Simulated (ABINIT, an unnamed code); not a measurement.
# CdCl2 (P-4m2): changed settings of a GW run in ABINIT

A base run on CdCl2 (P-4m2), then changed inputs.

Calculated with ABINIT 10.8.3; LDA and many-body steps on it, plane waves.

Most raw output is cut from this account.

### Step 1. Starting point

Symmetry: P-4m2, No. 115, tetragonal system. Conventional cell: a = 4.077 Å, b = 4.077 Å, c = 5.347 Å, α = 90.00°, β = 90.00°, γ = 90.00°. Nearest to Cd lie 4 Cl at 2.49 Å. Cl has 2 Cd at 2.49 Å nearest. Farther neighbours and most contacts between anions are not listed.

The cell and positions are those that the Materials Project relaxed with its own functionals (PBE, PBE+U or r2SCAN), kept fixed.

### Step 2. Screening, 2×2×2 mesh, 75 bands, screening to 114.3 eV

This step: ABINIT 10.8.3; RPA screening on LDA, plane waves, norm-conserving pseudopotentials.

The RPA dielectric matrix is built and inverted for each q.

run.abi

```
acell 3*1.0 Angstrom
rprim 
  4.077075690000 0.000000000000 0.000000000000
  0.000000000000 4.077075690000 0.000000000000
  0.000000000000 0.000000000000 5.346555530000
ntypat 2
znucl 48 17
natom 3
typat 1 2 2
xred 
  0.500000000000 0.500000000000 0.500000000000
  0.000000000000 0.500000000000 0.231148640000
  0.500000000000 0.000000000000 0.768851360000
pp_dirpath "pseudos"
pseudos "Cd.upf, Cl.upf"
ecut 47
ngkpt 2 2 2
nshiftk 1
shiftk 0 0 0
kptopt 1
chksymbreak 0
istwfk *1
occopt 1
irdwfk 1
optdriver 3
nband 75
ecuteps 4.2
inclvkb 2
awtr 1
symchi 1
indata_prefix "in"
outdata_prefix "out"
tmpdata_prefix "tmp"
```

The run is started by

```bash
$ OMP_NUM_THREADS=1 mpirun -n 4 abinit run.abi > log
```

Wall time 19 s (4 MPI ranks of Intel Xeon Platinum 8488C (Sapphire Rapids), shared host); peak memory 1.1 GiB.

Numbers from this step:

| Property | Result |
| --- | --- |
| ε∞ with local fields, on this mesh, along the program's q direction | 3.976 |
| the same without local fields | 4.652 |
| plasma frequency | 22.97 eV |
| plane waves in the screening matrix | 245 |

Local fields lower ε∞ by 15 %. On a Γ-centred mesh this coarse the value itself is usually too large, while a short band sum pulls it down.

### Step 3. Base

The self-energy is evaluated for the states that the input lists, and the levels follow from it, in one-shot runs by the linearised quasiparticle equation.

This step: G0W0 on LDA, plane waves, norm-conserving pseudopotentials.

run.abi: that of step 2 with these lines changed.

```diff
@@ -24,8 +24,15 @@
 irdwfk 1
-optdriver 3
+optdriver 4
 nband 75
+gwcalctyp 0
+ecutsigx 47
+symsigma 1
+nkptgw 1
+kptgw 
+  0.0000000000 0.0000000000 0.0000000000
+bdgw 
+  16 19
 ecuteps 4.2
-inclvkb 2
-awtr 1
-symchi 1
+irdscr 1
+ppmodel 1
 indata_prefix "in"
```

Run time: 4.2 s. Hardware: 4 MPI ranks; peak memory 0.73 GiB.

This step gave:

```
G0W0 gap on the points computed              : 5.161 eV
starting gap on the mesh                     : 2.710 eV
k of the valence top                         : 0, 0, 0
k of the conduction bottom                   : 0, 0, 0
Z at the valence top                         : 0.79
Z at the conduction bottom                   : 0.83
least direct G0W0 gap on the computed points : 5.161 eV
```

The gap on the mesh goes from 2.71 eV to 5.16 eV, a correction of +2.45 eV.

### Step 4. Smaller part of the screening matrix

run.abi: that of step 3 with these lines changed.

```diff
@@ -34,3 +34,3 @@
   16 19
-ecuteps 4.2
+ecuteps 2.1
 irdscr 1
```

Elapsed: 3 s, on 4 MPI ranks; peak memory 0.2 GiB; 11 s of CPU time.

Numbers from this step:

```yaml
g0w0_gap_on_the_points_computed: 5.121 eV
starting_gap_on_the_mesh: 2.710 eV
k_of_the_valence_top: 0, 0, 0
k_of_the_conduction_bottom: 0, 0, 0
z_at_the_valence_top: 0.799
z_at_the_conduction_bottom: 0.835
least_direct_g0w0_gap_on_the_computed_points: 5.121 eV
```

### Step 5. More bands than the file holds

run.abi: that of step 4 with these lines changed.

```diff
@@ -25,3 +25,3 @@
 optdriver 4
-nband 75
+nband 483
 gwcalctyp 0
@@ -34,3 +34,3 @@
   16 19
-ecuteps 2.1
+ecuteps 4.2
 irdscr 1
```

Elapsed: 1.8 s, on 4 MPI ranks; peak memory 0.06 GiB.

The run stopped with an error after 1.8 s.

The program's words: Number of bands stored WFK file is less than required. WFK mband: 177, self-energy nband: 483

The fault put into this input: more bands than the file holds.

### Step 6. Side by side

Times are wall times on 4 MPI ranks of Intel Xeon Platinum 8488C (Sapphire Rapids), shared host, good to a factor of about two. A run's time includes the screening step that it read.

| run | mesh | bands | screening cutoff (eV) | DFT gap (eV) | gap on the mesh (eV) | direct (eV) | ε∞ used | time |
| --- | --- | --- | --- | --- | --- | --- | --- | --- |
| base | 2×2×2 | 75 | 114.3 | 2.710 | 5.161 | 5.161 | 3.98 | 23 s |
| smaller part of the screening matrix | 2×2×2 | 75 | 57.1 | 2.710 | 5.121 | 5.121 | 3.98 | 22 s |

### Step 7. Outcome

- base: 5.161 eV
- smaller part of the screening matrix: 5.121 eV
- known limits: not at the basis limit; d shell near the gap, gap tends to lie low; no spin-orbit coupling; coarse k mesh

What this shows: Smaller part of the screening matrix: −0.040 eV against base (keys changed: ecuteps). Bands and cutoff are finite, so the gap is not at the basis limit. The miss can reach some tenths of an eV and take either sign; the mesh is an error of its own. In the G0W0 runs levels were corrected at 1 k point alone, so a gap called «on the mesh» is the least over those, and an edge elsewhere would be missed. The 2×2×2 mesh is coarse for this cell, which bears on the long-range parts of exchange and screening. A d shell, filled or nearly so, lies near the gap. One-shot GW converges very slowly in bands there, not always from below, and on a semilocal start the gap tends to come out low; starts rich in exact exchange can overshoot instead. The many-body steps are scalar-relativistic: spin-orbit coupling is not in them.

[Paths, hosts, dates, memory and timing lines, banners, echoed tables and standing remarks are left out of the program output.]

[Logs are printed without paths, hosts, clocks, repeated set-up lines and the standing remarks that a program may print on its own settings, such as how far it seeks lower states.]

[Runs of the session that timed out or met a known fault of the program may be left out.]

[Hosts, paths, dates, database ids (printed as entryN), source tags and the programs' standing remarks are cut or masked in the printed files.]

[G0W0 gaps are taken among the corrected bands and points alone; a level outside them can change the order at an edge.]

[Where the unnamed code stands beside ABINIT at settings called matched, ABINIT's density can come from a denser mesh and the files from another edition; pairs whose starting gaps differed by over 0.03 eV were left out, so agreement reads better than it is.]
